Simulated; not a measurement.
# TlCl (Pm-3m): from the cell to its phonons, part 2 of 2

Wanted: phonon frequencies of TlCl (Pm-3m) and what follows from them.

DFT PBE, scalar-relativistic, plane waves, PAW.

So far. Step 3 (Relaxing to small forces for the phonons): The forces vanish by symmetry and the pressure is 0.000 GPa, within the tolerances set. The cell now holds 29.66 Å³/atom. The relaxed cell has a = 3.900 Å (conventional setting).

The database entry behind the starting cell differs from later determinations by our own check (0.1 to 0.3 % short, probably kX units), so it need not match the best structure at ambient conditions.

## (4) Linear response at the zone centre

The zone centre is the only wavevector solved here; it holds the modes that light can see, as far as symmetry allows. The response to a homogeneous field gives the Born charges and the dielectric tensor.

The input, input.yaml:

```yaml
crystal:
  lattice:
    - [3.9000797558, 0.0, 0.0]
    - [0.0, 3.9000797558, 0.0]
    - [0.0, 0.0, 3.9000797558]
  atoms:
    - { symbol: Tl, position: [0.0, 0.0, 0.0] }
    - { symbol: Cl, position: [0.5, 0.5, 0.5] }
kpoints:
  mp_grid: { grid: [6, 6, 6] }
hamiltonian:
  xc: pbe
scf:
  occupations: { method: fixed }
output:
  eigenvalues: true
phonons:
  method: dfpt
  dielectric: true
  rigid_motions: translations
```

The run is started by

```sh
> dft run input.yaml --threads 4 --pin off --max-ram 7168MiB --backend cpu --events-out ev --progress --plain --runs-dir out
```

Numbers of over 12 decimals in the logs are rounded to 6 here.

What it wrote:

```text
[...]
Crystal: 2 atoms, lattice volume = 59.323 Å³
Basis set: ecut = 420 eV, 1189 PW (Γ), exchange–correlation on 54×54×54 points (8 copies of the dense FFT grid, shifted against one another)
Bands: 14, of which v1, the nominal top of the filled ones, is band 10 counted from 1 (9 counted from 0)
Symmetry: 48 space group operations
k-points: 40 of 216 (irreducible under 8 space group operations, time reversal used)
[...]
SCF iter   1: F=—  HF=-12525.610534 eV  |F-HF|=—  |Δ(HF+E_count)|=         —  Δρ=5.36e-4  dr2=2.15e-4  ethr=1.77e-3  ⟨swp⟩=4.0  Hψ=2505  notcnv=0  defer=49
[...]
SCF iter  10: F=-12525.609629 eV  HF=-12525.609629 eV  |F-HF|=2.91e-11  |Δ(HF+E_count)|=   1.94e-8  Δρ=1.75e-7  dr2=3.66e-11  ethr=1.00e-12  ⟨swp⟩=6.0  Hψ=3402  notcnv=0
SCF 1 converged in 10 iterations: F = -12525.609629 eV  dr2 = 3.66e-11
[...]
DFPT response loops at Γ: preconditioner auto → none (the input reference at scf.mixing.eps_inf says where Resta's filter doesn't serve); β = 0.50; Broyden in place of MSR1
── the response to a field inside a basis, on 6×6×6 k-points: an SCF that follows is theirs, and a resumed run solves both again ──
Bands: 11, of which v1, the nominal top of the filled ones, is band 10 counted from 1 (9 counted from 0)
k-points: 10 of 216
[...]
Eigensolver: Dense (10 Hₖ)
SCF iter   1: F=—  HF=-12525.608708 eV  |F-HF|=—  |Δ(HF+E_count)|=         —  Δρ=7.60e-5  dr2=7.07e-7  ethr=1.00e-1
[...]
SCF iter   3: F=-12525.608709 eV  HF=-12525.608709 eV  |F-HF|=3.24e-9  |Δ(HF+E_count)|=   2.01e-7  Δρ=1.24e-5  dr2=3.86e-8  ethr=7.13e-10
SCF 1 converged in 3 iterations: F = -12525.608709 eV  dr2 = 3.86e-8
[...]
WARN: field response: ε∞ stands inside a basis, on 6×6×6 points; the force constants stand on the 6×6×6 k-mesh, whose period is 11.30 times the interband length at k = (0.0000, 0.0000, -0.5000), direct gap 2.198 eV, under 14: take them and everything formed from them as unconverged, and compare with a denser kpoints.mp_grid
SCF converged after 10 iterations
Free energy (F): -12525.609629 eV
[...]
Internal energy: -12525.609629 eV  (E = F + TS)
E sigma→0 (E₀):  -12525.609629 eV
Fermi energy:    4.532433 eV
[...]
--- Band table (eV; the first three rows and the last of 40) ---
  k-point 0: bands = [... 6 lower, 0.0985, 3.2322, 3.2322, 3.2322, 12.1585, 12.1585, 12.1585, 12.4491]
  k-point 1: bands = [... 6 lower, -0.0864, 3.3233, 3.3233, 3.4135, 10.1112, 11.8877, 11.8877, 12.6212]
  k-point 2: bands = [... 6 lower, -0.4421, 3.5156, 3.5156, 3.9804, 7.8920, 11.3421, 11.3421, 13.0822]
  k-point 39: bands = [... 6 lower, 2.3236, 2.7610, 2.7610, 2.7610, 7.2506, 7.2506, 7.2506, 17.0959]
--- Phonons (Γ-DFPT): 2 representative perturbations + reference, on 40 of 216 k-points (Σ response iterations 6) ---
  k mesh reduced under 8 symmetry operations, with k and −k counted as one. Each operation leaves every solved perturbation unchanged. A smaller set is not considered because the run solves the response to a homogeneous field
  ASR residual: 1.945e-4 → 0.000e0 eV/Å²; symmetrization residual: 7.993e-6 eV/Å²
  ASR residual per site (eV/Å²): 2.95e-5 1.94e-4
  Γ frequencies (cm⁻¹): 0.00 0.00 0.00 18.09 18.09 18.09
  ε∞ (high-frequency dielectric tensor):
        5.046810     0.000000     0.000000
        0.000000     5.046810     0.000000
        0.000000     0.000000     5.046810
  ε⁰ (static dielectric tensor: ions relaxed, cell fixed):
      335.685979     0.000000     0.000000
        0.000000   335.685979     0.000000
        0.000000     0.000000   335.685979
  ε⁰ − ε∞ (ionic part):
      330.639169     0.000000     0.000000
        0.000000   330.639169     0.000000
        0.000000     0.000000   330.639169
  softest optical mode at Γ: 18.09 cm⁻¹; the repairs (sum rule, projections) moved no ω² at Γ by more than (1.36 cm⁻¹)²
  Born effective charges Z* (e; rows j = field, columns β = displacement):
    site 0:
         1.98493    0.00000    0.00000
         0.00000    1.98493    0.00000
         0.00000    0.00000    1.98493
    site 1:
        -1.98493   -0.00000    0.00000
        -0.00000   -1.98493    0.00000
         0.00000    0.00000   -1.98493
  Z* charge neutrality: 4.021e-3 e pre-enforcement
  solved inside a basis spanned on kpoints, on 6×6×6 k-points, its susceptibility summed on 10×10×10: ε∞ is read to err by 1.8e-2, Z* by 1.7e-2 e (field_mesh: kpoints solves on kpoints); Z* is corrected for what the basis lacks
  optical modes at Γ without the LO–TO term, one row a degenerate level:
      ω (cm⁻¹)  modes    IR ((D/Å)²/amu)
         18.09      3             9.0265
  optical modes at Γ + LO–TO along q̂ = [1.0000, 0.0000, 0.0000]:
      ω (cm⁻¹)  modes    IR ((D/Å)²/amu)
         18.09      2             6.0177
        147.52      1             3.0088
  optical modes at Γ + LO–TO along q̂ = [0.0000, 1.0000, 0.0000]:
      ω (cm⁻¹)  modes    IR ((D/Å)²/amu)
         18.09      2             6.0177
        147.52      1             3.0088
  optical modes at Γ + LO–TO along q̂ = [0.0000, 0.0000, 1.0000]:
      ω (cm⁻¹)  modes    IR ((D/Å)²/amu)
         18.09      2             6.0177
        147.52      1             3.0088
```

The job ended after 7.5 s (4 threads of Arm Neoverse V1, shared host; peak memory 0.45 GiB).

Numbers from this step:

```
sum-rule residual before enforcement                    : 1.94e-4 eV/Å²
miss of the charge sum rule                             : 0.004021 e
estimated error of the dielectric tensor                : 0.01790
estimated error of the Born charges                     : 0.01690 e
point group                                             : m-3m
highest optical mode at the zone centre (no LO-TO term) : 18.09 cm⁻¹
lowest optical zone-centre mode                         : 18.09 cm⁻¹
mean high-frequency dielectric constant                 : 5.047
largest Born charge (third of the trace)                : 1.985 e
mean static dielectric constant                         : 335.7
top of the zone-centre spectrum with the field          : 147.5 cm⁻¹
```

Without the LO-TO term. Patterns of degenerate modes are one choice out of their space. The modes at Γ (shares of kinetic energy by element, %):

```csv
mode,frequency (cm⁻¹),symmetry,Tl %,Cl %
1,0.0,acoustic,85,15
2,0.0,acoustic,85,15
3,0.0,acoustic,85,15
4,18.1,T1u,15,85
5,18.1,T1u,15,85
6,18.1,T1u,15,85
```

Displacements in mode 5 (18.1 cm⁻¹), the largest set to 1:
```
Tl1  0.00  0.00 -0.17
Cl2  0.00  0.00  1.00
```

Optical modes at the zone centre, without and with the macroscopic field of the longitudinal modes; each column is sorted by frequency, so a row need not hold one and the same mode. Modes with and without the field, by row:

```csv
rank among optical modes,no field (cm⁻¹),"q along (1, 0, 0) (cm⁻¹)"
1,18.1,18.1
2,18.1,18.1
3,18.1,147.5
```

Born charge (rows field, columns displacement) (e), principal values of the symmetric part by kind of site:

```csv
atom,atoms with these values,low,middle,high,mean
Tl1,1,1.98,1.98,1.98,1.98
Cl2,1,-1.98,-1.98,-1.98,-1.98
```

In full for Cl2:

```
-1.98  0.00  0.00
 0.00 -1.98  0.00
 0.00  0.00 -1.98
```

High-frequency dielectric tensor:

```
5.05 0.00 0.00
0.00 5.05 0.00
0.00 0.00 5.05
```

Static dielectric tensor (ions relaxed, fixed cell):

```
335.7   0.0   0.0
  0.0 335.7   0.0
  0.0   0.0 335.7
```

Transverse modes. Infrared lines, with heights relative to the strongest:

```csv
position (cm⁻¹),label,relative intensity
18,T1u,100
```

Before it was imposed, the acoustic sum rule was missed by 1.9e-4 eV/Å² and the charge sum rule by 0.0040 e. Small misses are needed for a sound result but don't prove that mesh and cutoff are converged. The lowest optical mode is real, 18.1 cm⁻¹.

The log warns of the k mesh: “the force constants stand on the 6×6×6 k-mesh, whose period is 11.30 times the interband length at k = (0.0000, 0.0000, -0.5000), direct gap 2.198 eV, under 14: take them and everything formed from them as unconverged”.

## (5) Summary of results

| Item | Value |
| --- | --- |
| space group after relaxation (within 0.01 Å) | Pm-3m |
| volume per atom | 29.7 Å³ |
| gap on the k-mesh | 2.20 eV |
| highest optical mode at the zone centre (no LO-TO term) | 18.1 cm⁻¹ |
| top of the zone-centre spectrum with the field | 148 cm⁻¹ |
| lowest optical zone-centre mode | 18.1 cm⁻¹ |
| mean high-frequency dielectric constant | 5.05 |
| mean static dielectric constant | 336 |
| largest Born charge (third of the trace) | 1.98 e |
| imaginary modes at Γ (the only wavevector solved) | none |

In words: The structure is stable against zone-centre distortions, since no mode there is imaginary; other wavevectors were not solved, so zone-boundary instabilities are untested. Without the field, the optical modes at Γ form one degenerate level at 18 cm⁻¹. No dispersion was computed. The highest mode in this list at Γ, 18.1 cm⁻¹, is mostly motion of Cl (85 % of the kinetic energy). With the macroscopic field of the longitudinal modes the top of the zone-centre spectrum lies at 148 cm⁻¹, against 18 cm⁻¹ without it. Lattice motion raises the mean dielectric constant from 5.047 to 335.7. The strongest infrared line is at 18 cm⁻¹. With the field response the log warns that the k mesh is coarse for the force constants too, so the frequencies may not be converged. Spin-orbit coupling is left out, which can matter for the heavy elements here. These are harmonic frequencies at zero temperature: anharmonic shifts, linewidths and thermal expansion are left out.

[Logs are printed without paths, hosts, clocks, repeated set-up lines and the standing remarks that a program may print on its own settings, such as how far it seeks lower states.]

[Hosts, paths, dates, database ids (printed as entryN), source tags and the programs' standing remarks are cut or masked in the printed files.]
